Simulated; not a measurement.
# In_Mg in MgF2 (P4_2/mnm): charge-transition levels and formation energies

Aim: at which Fermi levels does In_Mg in MgF2 (P4_2/mnm) change its charge? The model is a cell of 72 host atoms with 1 Mg taken out and 1 In put in.

Main program and level: unnamed code; place-levels on PBEsol runs: charge-transition levels and formation energies with image-charge correction and potential alignment at the atomic sites; PAW set soft_1.

## (1) The starting structure

The cell holds 72 atoms: 23 Mg, 48 F and 1 In. Its edges and angles: a = 9.279 Å, b = 9.279 Å, c = 9.191 Å, α = 90.0°, β = 90.0°, γ = 90.0°. It derives from MgF2 (space group P4_2/mnm). Nearest the centre at fractional (0.500, 0.500, 0.667): In68 at 0.00 Å, F15 at 1.99 Å, F71 at 1.99 Å, F28 at 2.00 Å, F54 at 2.00 Å, F34 at 2.00 Å, F48 at 2.00 Å, Mg62 at 3.06 Å.

The host's dielectric constants go in as inputs: (2.03, 2.03, 2.06) for the electrons alone, (5.73, 5.73, 4.84) with the ions, from a response run on this crystal (DFPT, PBEsol) at that run's own cell.

The cell's shortest repeat is 9.2 Å.

## (2) The runs of each charge state

A transition level is the Fermi level at which two charge states cost the same, so each charge needs its own total energy, at its own relaxed structure.

Random displacements of about 0.05 Å break the site symmetry at the start, so that the relaxation can reach a distorted minimum if there is one. Forces are taken at one point at (¼, ¼, ¼). The cell holds 1 electron more than the neutral one, with a uniform background that keeps it neutral on the whole.

The sampling was tested on the host first: at the k-points planned (1x1x1 shifted 0.25 0.25 0.25) its energy lies 0.000 eV an atom from the dense-mesh value, under the bound of 0.02 eV set for this test; that bounds the host's error, not the defect's.

One of the inputs; charge, spin and start change from state to state.

Input file qm1.relax/input.yaml:

```yaml
crystal:
  lattice:
    - [9.27873723, 0.0, 0.0]
    - [0.0, 9.27873723, 0.0]
    - [0.0, 0.0, 9.19092355]
  atoms:
    - { symbol: Mg, position: [0.25, 0.25, 0.16666667] }
    - { symbol: Mg, position: [0.0, 0.0, 0.0] }
[... 4 atom lines left out ...]
    - { symbol: Mg, position: [0.25, 0.25, 0.5] }
[... 5 atom lines left out ...]
    - { symbol: Mg, position: [0.25, 0.25, 0.83333333] }
[... 1 atom line left out ...]
    - { symbol: F, position: [0.34826869, 0.34826869, 0.66666667] }
[... 9 atom lines left out ...]
    - { symbol: Mg, position: [0.25, 0.75, 0.5] }
[... 2 atom lines left out ...]
    - { symbol: F, position: [0.40173131, 0.59826869, 0.5] }
[... 4 atom lines left out ...]
    - { symbol: F, position: [0.34826869, 0.84826869, 0.66666667] }
    - { symbol: F, position: [0.40173131, 0.59826869, 0.83333333] }
    - { symbol: F, position: [0.15173131, 0.65173131, 0.66666667] }
[... 7 atom lines left out ...]
    - { symbol: Mg, position: [0.75, 0.25, 0.5] }
[... 4 atom lines left out ...]
    - { symbol: F, position: [0.59826869, 0.40173131, 0.5] }
    - { symbol: Mg, position: [0.75, 0.25, 0.83333333] }
[... 1 atom line left out ...]
    - { symbol: F, position: [0.84826869, 0.34826869, 0.66666667] }
[... 1 atom line left out ...]
    - { symbol: F, position: [0.65173131, 0.15173131, 0.66666667] }
    - { symbol: F, position: [0.59826869, 0.40173131, 0.83333333] }
[... 1 atom line left out ...]
    - { symbol: Mg, position: [0.5, 0.5, 0.0] }
[... 4 atom lines left out ...]
    - { symbol: Mg, position: [0.75, 0.75, 0.5] }
    - { symbol: Mg, position: [0.5, 0.5, 0.33333333] }
[... 4 atom lines left out ...]
    - { symbol: Mg, position: [0.75, 0.75, 0.83333333] }
    - { symbol: In, position: [0.5, 0.5, 0.66666667] }
[... 2 atom lines left out ...]
    - { symbol: F, position: [0.65173131, 0.65173131, 0.66666667] }
    - { symbol: F, position: [0.59826869, 0.90173131, 0.83333333] }
  host:
    repeats: [2, 2, 3]
    atoms:
      - { symbol: Mg, position: [0.5, 0.5, 0.5] }
      - { symbol: Mg, position: [0.0, 0.0, 0.0] }
      - { symbol: F, position: [0.69653738, 0.69653738, 0.0] }
      - { symbol: F, position: [0.80346262, 0.19653738, 0.5] }
      - { symbol: F, position: [0.30346262, 0.30346262, 0.0] }
      - { symbol: F, position: [0.19653738, 0.80346262, 0.5] }
total_charge: -1
basis:
  ecutwfc: 420
  xc_grid: 2
hamiltonian:
  xc: pbesol
  pseudopotentials: { kind: paw, paw: { folder: soft_1 }, xc_functional: pbe }
kpoints:
  mp_grid: { grid: [1, 1, 1], shift: [0.25, 0.25, 0.25] }
scf:
  occupations: { method: fixed }
  max_iter: 60
output:
  forces: true
  charged_corrections:
    epsilon: [2.03, 2.03, 2.06]
    static_epsilon: [5.73, 5.73, 4.84]
    defect_position: [0.5, 0.5, 0.666667]
relax:
  f_tol: 0.02
  max_steps: 80
  random_displacement: { amplitude: 0.05, seed: 4333 }
checkpoint:
  write: "../qm1.relax.run"
  compress: false
  write_wavefunctions: true
  write_every: 100000
```

Run with:

```
> dft run input.yaml --threads 4 --pin off --max-ram 7536MiB --backend cpu --events-out ev --progress --plain --runs-dir out
```

The relaxed structure is kept and the sampling changed to a 2×2×2 shifted mesh.

The run of this state that the levels use, under PBEsol:

Input file qm1.point/input.yaml:

```yaml
crystal:
  checkpoint: "../qm1.relax.run"
  host: checkpoint
total_charge: -1
basis:
  ecutwfc: 420
  xc_grid: 2
hamiltonian:
  xc: pbesol
  pseudopotentials: { kind: paw, paw: { folder: soft_1 }, xc_functional: pbe }
kpoints:
  mp_grid: { grid: [2, 2, 2], shift: [0.5, 0.5, 0.5] }
scf:
  occupations: { method: fermi_dirac, width: 0.01 }
  max_iter: 60
output:
  forces: true
  eigenvalues: true
  charged_corrections:
    epsilon: [2.03, 2.03, 2.06]
    static_epsilon: [5.73, 5.73, 4.84]
    defect_position: [0.5, 0.5, 0.666667]
  eigenstates: { localisation: true }
  populations: true
  band_densities: [{ bands: [v1, v1] }, { bands: [c1, c1] }]
  write_density: true
  write_potential: true
  volumetric_format: npy
checkpoint:
  read: "../qm1.relax.run"
  write: "../qm1.point.run"
  compress: false
  write_wavefunctions: false
  write_every: 100000
```

Relaxations under PBEsol at one point at (¼, ¼, ¼); times on 4 threads of Arm Neoverse V1, shared host:

```tsv
charge	moment (μB)	occupations	outcome	steps	largest displacement against the far atoms (Å)	time
−1	0	fixed	converged	8	0.60	1.7 min
0	1	fixed	converged	5	0.26	2.3 min
+1	0	fixed	converged	4	0.09	56 s
```

Single points under PBEsol at a 2×2×2 shifted mesh; times on 4 threads of Arm Neoverse V1, shared host:

```tsv
charge	moment (μB)	occupations	outcome	time
−1	0	fermi-dirac	converged	81 s
0	1	fermi-dirac	converged	3 min
+1	0	fermi-dirac	converged	77 s
```

Distances (Å) from In68 to the nearest atoms after relaxation with PBEsol:

```tsv
charge	moment (μB)	1.	2.	3.	4.	5.	6.
−1	0	F 2.33	F 2.33	F 2.38	F 2.38	F 2.50	F 2.50
0	1	F 2.18	F 2.18	F 2.24	F 2.24	F 2.25	F 2.25
+1	0	F 2.06	F 2.06	F 2.07	F 2.07	F 2.08	F 2.08
```

## (3) Placing the levels, PBEsol

A charged cell interacts with its images and the background, and its potential has another zero than the host's. place-levels removes the first by a point-charge model, screened by the static dielectric constant since the ions have relaxed around the charge, and the second by comparing potentials at atoms far from the defect.

The host is a run of the defect-free crystal in the same cutoffs, grids and k-points, so that basis and sampling errors cancel in part in the differences. Its band edges come from a run of the primitive cell that searches the zone for them. The host is run in a cell of 18 atoms on a matching mesh. Chemical potentials are energies per atom of Mg (hcp) and In (body-centred tetragonal), run with the same functional and cutoff.

Input file levels.point.yaml:

```yaml
host:
  run: host.point.run
  levels_from: { run: edges.point.run }
states: [qm1.point.run, q0_M1.point.run, qp1.point.run]
geometry_from:
  qm1.point.run: qm1.relax.run
  q0_M1.point.run: q0_M1.relax.run
  qp1.point.run: qp1.relax.run
  host.point.run: host.relax.run
chemical_potentials:
  Mg:
    energy: -1912.054729
    dataset: "<sha256 of the dataset>"
  In:
    energy: -5525.471333
    dataset: <sha256 of the dataset>
epsilon: [2.03, 2.03, 2.06]
static_epsilon: [5.73, 5.73, 4.84]
vertical:
  - { from: qm1.point.run, to: qm1.point_neutral.run }
  - { from: qp1.point.run, to: qp1.point_neutral.run }
```

Run with:

```
> dft place-levels levels.point.yaml -- --threads 4 --pin off --max-ram 7536MiB
```

Numbers of over 12 decimals in the logs are rounded to 6 here.

Log:

```text
[... repeated set-up lines and file paths are left out, and long positions are rounded to six places ...]
(+1/0) 4.891 eV above the valence edge, 1.997 eV under the conduction edge
(0/-1) 5.256 eV above the valence edge, 1.631 eV under the conduction edge
formation energy of charge +1: +0.834 eV with the Fermi level at the valence edge
formation energy of charge 0: +5.724 eV with the Fermi level at the valence edge
formation energy of charge -1: +10.980 eV with the Fermi level at the valence edge
vertical -1 to 0: no energy, since no alignment is typed
  the change from vertical[0].from (qm1.point.run) to vertical[0].to (qm1.point_neutral.run): by its potential at epsilon [2.03, 2.03, 2.06] it stands at 0.542 0.458 0.667, with an rms radius of about 2.0 Å (1.1 1.1 1.2 Å across the planes of the cell's [...]
vertical +1 to 0: no energy, since no alignment is typed
  the change from vertical[1].from (qp1.point.run) to vertical[1].to (qp1.point_neutral.run): by its potential at epsilon [2.03, 2.03, 2.06] it stands at 0.500 0.500 0.667, with an rms radius of about 2.6 Å (1.5 1.5 1.6 Å across the planes of the cell's [...]
  edges by pbesol of host.levels_from (edges.point.run), its mesh sampled to repeats of 27.57 Å (the valence edge +0.099 eV and the conduction edge -0.585 eV from those of the host's own run), gap 6.887 eV; the host is sampled to repeats of 26.12 Å
  the defect's cells are sampled to repeats of 26.12 Å, like sampling
  charge +1: -88045.5601 eV with its correction of +0.601 eV, at epsilon [5.73, 5.73, 4.84], aligned at sites: +0.1939 eV, mean over 37 atomic sites at or beyond 4.60 Å from the defect at [0.5000, 0.5000, 0.6667], with +0.000000 for the charge's moments and [...]
  charge 0: +0.000 eV for its dipole among its images, +0.000 omitted
  charge -1: -88031.0033 eV with its correction of +0.187 eV, at epsilon [5.73, 5.73, 4.84], aligned at sites: +0.2203 eV, mean over 37 atomic sites at or beyond 4.60 Å from the defect at [0.5000, 0.5000, 0.6667], with -0.048408 for the charge's moments and [...]
  of states[2] (qp1.point.run): its alignment with the host at atomic sites is doubtful: the mean over the far sites moves by +0.0699 eV from their farther parts to their nearer, more than 0.05 eV. [...]
  of states[1] (q0_M1.point.run): its alignment with the host at atomic sites is doubtful: the mean over the far sites moves by +0.0558 eV from their farther parts to their nearer, more than 0.05 eV. [...]
  of states[0] (qm1.point.run): its alignment with the host at atomic sites is doubtful: the mean over the far sites moves by +0.0671 eV from their farther parts to their nearer, more than 0.05 eV. [...]
  of vertical[0].from (qm1.point.run): its displacements don't fall off away from the defect: farther atoms stand 0.03 Å off the host's places. [...]
  of vertical[0].to (qm1.point_neutral.run): its displacements don't fall off away from the defect: farther atoms stand 0.03 Å off the host's places. [...]
  of vertical[1].from (qp1.point.run): its displacements don't fall off away from the defect: farther atoms stand 0.02 Å off the host's places. [...]
  of vertical[1].to (qp1.point_neutral.run): its displacements don't fall off away from the defect: farther atoms stand 0.02 Å off the host's places. [...]
```

It took 0.36 s on 4 threads of Arm Neoverse V1, shared host.

Levels between the charges placed, in eV above the valence top:

```tsv
	gap (eV)	(+1/0)	(0/−1)
PBEsol	6.89	4.89	5.26
```

Corrections by state:

```tsv
charge	moment (μB)	image terms and alignment (eV)	band filling (eV)	ε used	over the lowest of its charge, as the program ranks them, band filling apart (eV)
+1	0.0	0.601	-	principal values (4.84, 5.73, 5.73)	0.000
0	1.0	0.000	-	-	0.000
−1	0.0	0.187	-	principal values (4.84, 5.73, 5.73)	0.000
```

The charged structures listed were also run neutral, and place-levels reads from each pair, by the potential or the spins, how wide the charge is by which they differ; that can be the carrier of either run.

```tsv
charge	rms radius (Å)	spread where it is widest against the cell (Å)	wide from (Å)	reading
+1	2.6	1.56	1.59	narrow
−1	2.0	1.21	1.59	narrow
```

The neutral runs of these pairs need not share the spin of the lowest neutral state, and very wide values only mean spread over the cell.

From the program's caveats on the states, each cut to its opening words:

- charge +1: its alignment with the host at atomic sites is doubtful: the mean over the far sites moves by +0.0699 eV from their farther parts to their nearer, more than [...]
- charge +1: its displacements don't fall off away from the defect: farther atoms stand 0.02 Å off the host's places
- charge 0 (1 μB): its alignment with the host at atomic sites is doubtful: the mean over the far sites moves by +0.0558 eV from their farther parts to their nearer, more than [...]
- charge 0 (1 μB): its displacements don't fall off away from the defect: farther atoms stand 0.013 Å off the host's places
- charge 0 (1 μB): flagged: stability check not made
- charge −1: its alignment with the host at atomic sites is doubtful: the mean over the far sites moves by +0.0671 eV from their farther parts to their nearer, more than [...]
- charge −1: its displacements don't fall off away from the defect: farther atoms stand 0.03 Å off the host's places

The host's formation energy from the elements is -3.531 eV per atom; it sets how far the chemical potentials can move.

Limit set by the element alone; other compounds of these elements are not counted. Chemical potentials from the elements' reference states: F 0.00 eV, Mg -10.59 eV, In 0.00 eV. Formation energies (F-rich), with the Fermi level at the valence top and at the conduction bottom (gap 6.89 eV):

```tsv
charge	at valence top (eV)	at conduction bottom (eV)	correction included (eV)
+1	-9.76	-2.87	0.60
0	-4.87	-4.87	0.00
−1	0.39	-6.50	0.19
```

(Fermi level (eV), lowest formation energy (eV)): (0.00, -9.76), (0.63, -9.13), (1.25, -8.51), (1.88, -7.88), (2.50, -7.26), (3.13, -6.63), (3.76, -6.00), (4.38, -5.37), (5.01, -4.87), (5.64, -5.25), (6.26, -5.87), (6.89, -6.50)

Limit set by the element alone; other compounds of these elements are not counted. Chemical potentials from the elements' reference states: Mg 0.00 eV, F -5.30 eV, In 0.00 eV. Formation energy by charge state (Mg-rich; gap 6.89 eV):

```tsv
charge	at valence top (eV)	at conduction bottom (eV)	correction included (eV)
+1	0.83	7.72	0.60
0	5.72	5.72	0.00
−1	10.98	4.09	0.19
```

(Fermi level (eV), lowest formation energy (eV)): (0.00, 0.83), (0.63, 1.46), (1.25, 2.08), (1.88, 2.71), (2.50, 3.34), (3.13, 3.96), (3.76, 4.59), (4.38, 5.22), (5.01, 5.72), (5.64, 5.34), (6.26, 4.72), (6.89, 4.09)

## (4) Effect of the sampling

The relaxations' own energies give the levels at their sampling, for comparison.

Input file levels.relax_mesh.yaml:

```yaml
host:
  run: host.relax.run
  levels_from: { run: edges.relax.run }
states: [qm1.relax.run, q0_M1.relax.run, qp1.relax.run]
chemical_potentials:
  Mg:
    energy: -1912.054729
    dataset: "<sha256 of the dataset>"
  In:
    energy: -5525.471333
    dataset: <sha256 of the dataset>
```

Run with:

```
> dft place-levels levels.relax_mesh.yaml -- --threads 4 --pin off --max-ram 7536MiB
```

Log:

```text
(+1/0) 4.891 eV above the valence edge, 1.996 eV under the conduction edge
(0/-1) 5.256 eV above the valence edge, 1.631 eV under the conduction edge
formation energy of charge +1: +0.834 eV with the Fermi level at the valence edge
formation energy of charge 0: +5.725 eV with the Fermi level at the valence edge
formation energy of charge -1: +10.981 eV with the Fermi level at the valence edge
  edges by pbesol of host.levels_from (edges.relax.run), its mesh sampled to repeats of 27.57 Å (the valence edge +0.099 eV and the conduction edge -0.585 eV from those of the host's own run), gap 6.887 eV; the host is sampled to repeats of 13.06 Å
[... the lines on each state left out ...]
```

It took 0.14 s on 4 threads.

Levels between neighbouring charges, in eV above the valence top:

```tsv
	gap (eV)	(+1/0)	(0/−1)
one point at (¼, ¼, ¼)	6.89	4.89	5.26
a 2×2×2 shifted mesh	6.89	4.89	5.26
```

Going from one point at (¼, ¼, ¼) to a 2×2×2 shifted mesh moves the levels that carry no band-filling term by up to 0.00 eV and formation energies against the elements by up to 0.00 eV.

## (5) What came out

```
gap of the host                                                          : 6.89 eV (PBEsol)
level (plus 1/0)                                                         : 4.89 eV above the valence top
level (0/minus 1)                                                        : 5.26 eV above the valence top
lowest of the charges placed, just above the valence top (0.02 eV)       : +1
lowest of the charges placed, just below the conduction bottom (0.02 eV) : −1
lowest formation energy at mid-gap of the charges run, F-rich            : -6.32 eV
lowest formation energy at mid-gap of the charges run, Mg-rich           : 4.28 eV
```

Of the charges placed (−1, 0 and +1), the lowest changes at 4.89 eV (+1/0) and 5.26 eV (0/−1) above the valence top, in a gap of 6.89 eV. Charges above +1 and below −1 were not placed, so these runs say nothing of levels that involve them. States placed: +1 at 0 μB; 0 at 1 μB; −1 at 0 μB. Other spin states or structures, where not listed, weren't placed. In is taken at its element; compounds, which aren't counted here, bound the chemical potentials and would shift these formation energies. The lowest formation energy (F-rich) is negative across the gap, so the defect would form by itself: these chemical potentials lie beyond what competing compounds allow, or the host is unstable against it. Going from one point at (¼, ¼, ¼) to a 2×2×2 shifted mesh moves the levels that carry no band-filling term by up to 0.00 eV and formation energies against the elements by up to 0.00 eV. The program doubts the alignment of potentials for at least one state, a sign that the cell is small. What this leaves open: PBEsol makes the gap too small and tends to spread out bound carriers; where a gas molecule sets a chemical potential or the host's formation energy, its binding is uncorrected; spin–orbit coupling, which can matter with heavy atoms, is left out.

[Logs are printed without paths, hosts, clocks, repeated set-up lines and the standing remarks that a program may print on its own settings, such as how far it seeks lower states.]

[Hosts, paths, dates, database ids (printed as entryN), source tags and the programs' standing remarks are cut or masked in the printed files.]

[Where a table of states has a column of steps, it counts the stored structures, which are thinned; the runs took as many ionic steps or more.]

[A defect's name tells the site on which it was built; relaxed atoms can leave that site.]

[For some hosts the program warned that the k-mesh of the response run may be too coarse for force constants and the static dielectric constant; such warnings are not shown here.]
